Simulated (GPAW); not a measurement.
Two runs on BaTiO3 (Pm-3m).

```xyz
5
Lattice="4.0060 0.0000 0.0000 0.0000 4.0060 0.0000 0.0000 0.0000 4.0060" Properties=species:S:1:pos:R:3 pbc="T T T"
Ba    2.0030    2.0030    2.0030
Ti    0.0000    0.0000    0.0000
O     2.0030    0.0000    0.0000
O     0.0000    2.0030    0.0000
O     0.0000    0.0000    2.0030
```

The cell and positions come from the Crystallography Open Database and are kept as given unless a step says otherwise. Spin-orbit coupling is left out unless a run names it.

The first (GPAW, G0W0 on PBE, PAW, 4×4×4 mesh, 337 bands, screening to 175 eV, Godby-Needs plasmon pole) moved the gap on the mesh from 1.78 eV to 3.54 eV.

**Question.** What gap does the second give (GPAW, G0W0 on PBE, PAW, 4×4×4 mesh, 337 bands, screening to 175 eV, multipole)?

3.37 eV, that is −0.17 eV from the first. The treatment of frequency matters here.

These stock PAW sets were not made for GW.

In the G0W0 run levels were corrected at 2 k points alone, so a gap called «on the mesh» is the least over those, and an edge elsewhere would be missed.

Wall times in the study that this comes from, which may hold more runs than are used here (GPAW, PBE, BaTiO3, 5 atoms, k-mesh 4×4×4, cutoff 600 eV), all on 4 MPI ranks of AMD EPYC 7571, shared host:

| run | bands | screening cutoff | frequencies | wall time |
| --- | --- | --- | --- | --- |
| states at fixed density | 347 | – | – | 84 s |
| G0W0 | 337 | 175 eV | plasmon pole | 12 min |
| G0W0 | 337 | 175 eV | – | 26 min |

Each time is that of one step. Some steps read the files of earlier runs, which need not all be listed here.

[Paths, hosts, dates, memory and timing lines, banners, echoed tables and standing remarks are left out of the program output.]

[Logs are printed without paths, hosts, clocks, repeated set-up lines and the standing remarks that a program may print on its own settings, such as how far it seeks lower states.]

[Runs of the session that timed out or met a known fault of the program may be left out.]

[Hosts, paths, dates, database ids (printed as entryN), source tags and the programs' standing remarks are cut or masked in the printed files.]
